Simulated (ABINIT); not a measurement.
# K2S (Fm-3m): G0W0 in ABINIT against the bands in the screening, part 2 of 2

Aim: move the bands in the screening of a G0W0 run on K2S (Fm-3m) over a wide range.

ABINIT 10.8.3; PBE and many-body steps on it, plane waves. Known limits of the many-body steps: not at the basis limit; coarse k mesh.

So far. Step 2 (Screening, 2×2×2 mesh, 20 bands, screening to 106.1 eV): Local fields lower ε∞ by 13 %. On a Γ-centred mesh this coarse the value itself is usually too large, while a short band sum pulls it down. Step 5 (21 bands): The gap on the mesh goes from 2.40 eV to 3.99 eV, a correction of +1.60 eV.

**6. Screening, 2×2×2 mesh, 53 bands, screening to 106.1 eV**

This step: RPA screening on PBE, plane waves, norm-conserving pseudopotentials.

Contents of run.abi:

```
acell 3*1.0 Angstrom
rprim 
  -0.000000000000 3.695500000000 3.695500000000
  3.695500000000 -0.000000000000 3.695500000000
  3.695500000000 3.695500000000 -0.000000000000
ntypat 2
znucl 19 16
natom 3
typat 1 1 2
xred 
  0.250000000000 0.250000000000 0.250000000000
  0.750000000000 0.750000000000 0.750000000000
  0.000000000000 0.000000000000 0.000000000000
pp_dirpath "pseudos"
pseudos "K.upf, S.upf"
ecut 33
ngkpt 2 2 2
nshiftk 1
shiftk 0 0 0
kptopt 1
chksymbreak 0
istwfk *1
occopt 1
irdwfk 1
optdriver 3
nband 53
ecuteps 3.9
inclvkb 2
awtr 1
symchi 1
indata_prefix "in"
outdata_prefix "out"
tmpdata_prefix "tmp"
```

Run with:

```console
> OMP_NUM_THREADS=1 mpirun -n 4 abinit run.abi > log
```

Output:

```text
.Version 10.8.3 of ABINIT. v10.8.2 released Aug 2026.

 Symmetries : space group Fm -3 m (#225); Bravais cF (face-center cubic)
[... echo of the input left out ...]
== DATASET  1 ==================================================================
-   mpi_nproc: 4, omp_nthreads: 1 (-1 if OMP is not activated)

--- !DatasetInfo
iteration_state: {dtset: 1, }
dimensions: {natom: 3, nkpt: 3, mband: 53, nsppol: 1, nspinor: 1, nspden: 1, mpw: 6218, }
cutoff_energies: {ecut:  33.0, pawecutdg:  -1.0, }
[...]
--------------------------------------------------------------------------------
[... chi0 elements left out ...]
 For q-point:  0.000010 0.000020 0.000030
  dielectric constant =   3.5004
  dielectric constant without local fields =   4.2826

  Average fulfillment of the sum rule on Im[epsilon] for q-point    1 :     48.64  [%]
[... wings left out ...]
  q-point number  2        q = ( 0.500000, 0.000000, 0.000000) [r.l.u.]
--------------------------------------------------------------------------------
[... chi0 elements left out ...]
  Average fulfillment of the sum rule on Im[epsilon] for q-point    2 :     58.47  [%]

 [... 1 further q-points ...]
```

The job ended after 4.2 s (4 MPI ranks of Arm Neoverse V2, shared host; peak memory 0.65 GiB; 16 s of CPU time).

This step gave:

```
ε∞ with local fields, on this mesh, along the program's q direction : 3.500
the same without local fields                                       : 4.283
plasma frequency                                                    : 18.11 eV
plane waves in the screening matrix                                 : 259
```

**7. 53 bands**

This step: G0W0 on PBE, plane waves, norm-conserving pseudopotentials.

run.abi, as its differences from that of step 6:

```diff
@@ -24,8 +24,17 @@
 irdwfk 1
-optdriver 3
+optdriver 4
 nband 53
+gwcalctyp 0
+ecutsigx 33
+symsigma 1
+nkptgw 2
+kptgw 
+  0.5000000000 0.5000000000 0.0000000000
+  0.0000000000 0.0000000000 0.0000000000
+bdgw 
+  11 14
+  10 15
 ecuteps 3.9
-inclvkb 2
-awtr 1
-symchi 1
+irdscr 1
+ppmodel 1
 indata_prefix "in"
```

Output:

```text
.Version 10.8.3 of ABINIT. v10.8.2 released Aug 2026.

 Symmetries : space group Fm -3 m (#225); Bravais cF (face-center cubic)
[... echo of the input left out ...]
== DATASET  1 ==================================================================
-   mpi_nproc: 4, omp_nthreads: 1 (-1 if OMP is not activated)

--- !DatasetInfo
iteration_state: {dtset: 1, }
dimensions: {natom: 3, nkpt: 3, mband: 53, nsppol: 1, nspinor: 1, nspden: 1, mpw: 6218, }
cutoff_energies: {ecut:  33.0, pawecutdg:  -1.0, }
[...]
Band     E0 <VxcDFT>   SigX SigC(E0)      Z dSigC/dE  Sig(E)    E-E0       E
[...]
14   7.147  -8.988  -4.067  -2.662   0.838  -0.194  -7.096   1.892   9.039
       15   7.147  -8.988  -4.067  -2.662   0.838  -0.194  -7.096   1.892   9.039

== END DATASET(S) ==============================================================
================================================================================

 -outvars: echo values of variables after computation  --------
           etotal      0.0000000000E+00
            nband          53
             nkpt           3
          spgroup         225
 [... the other variables as echoed above ...]

 Calculation completed.
```

Wall time 4.2 s (4 MPI ranks); peak memory 0.75 GiB; 16 s of CPU time.

This step gave:

```
G0W0 gap on the points computed              : 3.634 eV
starting gap on the mesh                     : 2.395 eV
k of the valence top                         : 0.5, 0.5, 0
k of the conduction bottom                   : 0, 0, 0
least direct G0W0 gap on the computed points : 3.829 eV
```

Against the run before, the gap moves by −0.359 eV.

**8. Screening, 2×2×2 mesh, 108 bands, screening to 106.1 eV**

This step: RPA screening on PBE, plane waves, norm-conserving pseudopotentials.

run.abi, as its differences from that of step 7:

```diff
@@ -24,17 +24,8 @@
 irdwfk 1
-optdriver 4
-nband 53
-gwcalctyp 0
-ecutsigx 33
-symsigma 1
-nkptgw 2
-kptgw 
-  0.5000000000 0.5000000000 0.0000000000
-  0.0000000000 0.0000000000 0.0000000000
-bdgw 
-  11 14
-  10 15
+optdriver 3
+nband 108
 ecuteps 3.9
-irdscr 1
-ppmodel 1
+inclvkb 2
+awtr 1
+symchi 1
 indata_prefix "in"
```

Output:

```text
.Version 10.8.3 of ABINIT. v10.8.2 released Aug 2026.

 Symmetries : space group Fm -3 m (#225); Bravais cF (face-center cubic)
[... echo of the input left out ...]
== DATASET  1 ==================================================================
-   mpi_nproc: 4, omp_nthreads: 1 (-1 if OMP is not activated)

--- !DatasetInfo
iteration_state: {dtset: 1, }
dimensions: {natom: 3, nkpt: 3, mband: 108, nsppol: 1, nspinor: 1, nspden: 1, mpw: 6218, }
cutoff_energies: {ecut:  33.0, pawecutdg:  -1.0, }
[...]
--------------------------------------------------------------------------------
[... chi0 elements left out ...]
 For q-point:  0.000010 0.000020 0.000030
  dielectric constant =   3.5160
  dielectric constant without local fields =   4.2865

  Average fulfillment of the sum rule on Im[epsilon] for q-point    1 :     64.38  [%]
[... wings left out ...]
  q-point number  2        q = ( 0.500000, 0.000000, 0.000000) [r.l.u.]
--------------------------------------------------------------------------------
[... chi0 elements left out ...]
  Average fulfillment of the sum rule on Im[epsilon] for q-point    2 :     69.53  [%]

 [... 1 further q-points ...]
```

Run time: 6.3 s. Hardware: 4 MPI ranks; peak memory 0.79 GiB; 25 s of CPU time.

This step gave:

```yaml
eps_infinity_with_local_fields_on_this_mesh_along_the_program_s_q_direction: 3.516
the_same_without_local_fields: 4.287
plasma_frequency: 18.11 eV
plane_waves_in_the_screening_matrix: 259
```

**9. 108 bands**

This step: G0W0 on PBE, plane waves, norm-conserving pseudopotentials.

run.abi, as its differences from that of step 8:

```diff
@@ -24,8 +24,17 @@
 irdwfk 1
-optdriver 3
-nband 108
+optdriver 4
+nband 53
+gwcalctyp 0
+ecutsigx 33
+symsigma 1
+nkptgw 2
+kptgw 
+  0.5000000000 0.5000000000 0.0000000000
+  0.0000000000 0.0000000000 0.0000000000
+bdgw 
+  11 14
+  10 15
 ecuteps 3.9
-inclvkb 2
-awtr 1
-symchi 1
+irdscr 1
+ppmodel 1
 indata_prefix "in"
```

Output:

```text
.Version 10.8.3 of ABINIT. v10.8.2 released Aug 2026.

 Symmetries : space group Fm -3 m (#225); Bravais cF (face-center cubic)
[... echo of the input left out ...]
== DATASET  1 ==================================================================
-   mpi_nproc: 4, omp_nthreads: 1 (-1 if OMP is not activated)

--- !DatasetInfo
iteration_state: {dtset: 1, }
dimensions: {natom: 3, nkpt: 3, mband: 53, nsppol: 1, nspinor: 1, nspden: 1, mpw: 6218, }
cutoff_energies: {ecut:  33.0, pawecutdg:  -1.0, }
[...]
Band     E0 <VxcDFT>   SigX SigC(E0)      Z dSigC/dE  Sig(E)    E-E0       E
[...]
14   7.147  -8.988  -4.067  -2.746   0.838  -0.194  -7.166   1.821   8.968
       15   7.147  -8.988  -4.067  -2.746   0.838  -0.194  -7.166   1.821   8.968

== END DATASET(S) ==============================================================
================================================================================

 -outvars: echo values of variables after computation  --------
           etotal      0.0000000000E+00
            nband          53
             nkpt           3
          spgroup         225
 [... the other variables as echoed above ...]

 Calculation completed.
```

It took 4.1 s on 4 MPI ranks; peak memory 0.75 GiB; 16 s of CPU time.

This step gave:

```yaml
g0w0_gap_on_the_points_computed: 3.626 eV
starting_gap_on_the_mesh: 2.395 eV
k_of_the_valence_top: 0.5, 0.5, 0
k_of_the_conduction_bottom: 0, 0, 0
least_direct_g0w0_gap_on_the_computed_points: 3.825 eV
```

Against the run before, the gap moves by −0.008 eV.

**10. The runs together**

Times are wall times on 4 MPI ranks of Arm Neoverse V2, shared host, good to a factor of about two. A run's time includes the screening step that it read.

```
      run   mesh  bands  screening cutoff (eV)  DFT gap (eV)  gap on the mesh (eV)  direct (eV)  ε∞ used   time
 20 bands  2×2×2     53                  106.1         2.395                 4.042        4.222     3.30  6.9 s
 21 bands  2×2×2     53                  106.1         2.395                 3.993        4.175     3.38    7 s
 53 bands  2×2×2     53                  106.1         2.395                 3.634        3.829     3.50  8.4 s
108 bands  2×2×2     53                  106.1         2.395                 3.626        3.825     3.52   10 s
```

**11. What came out**

```
20 bands     : 4.042 eV
21 bands     : 3.993 eV
53 bands     : 3.634 eV
108 bands    : 3.626 eV
known limits : not at the basis limit; coarse k mesh
```

What this shows: The setting moved: bands in the screening. From 20 bands to 108 bands the gap moves by −0.42 eV. It holds to 0.03 eV from 53 bands on. Bands and screening cutoff are coupled, so a series along one setting does not show full convergence. Bands and cutoff are finite, so the gap is not at the basis limit. The miss can reach some tenths of an eV and take either sign; the mesh is an error of its own. In the G0W0 runs levels were corrected at 2 k points alone, so a gap called «on the mesh» is the least over those, and an edge elsewhere would be missed. The 2×2×2 mesh is coarse for this cell, which bears on the long-range parts of exchange and screening.

[Paths, hosts, dates, memory and timing lines, banners, echoed tables and standing remarks are left out of the program output.]

[Logs are printed without paths, hosts, clocks, repeated set-up lines and the standing remarks that a program may print on its own settings, such as how far it seeks lower states.]

[Runs of the session that timed out or met a known fault of the program may be left out.]

[Hosts, paths, dates, database ids (printed as entryN), source tags and the programs' standing remarks are cut or masked in the printed files.]

[G0W0 gaps are taken among the corrected bands and points alone; a level outside them can change the order at an edge.]

[Where the unnamed code stands beside ABINIT at settings called matched, ABINIT's density can come from a denser mesh and the files from another edition; pairs whose starting gaps differed by over 0.03 eV were left out, so agreement reads better than it is.]
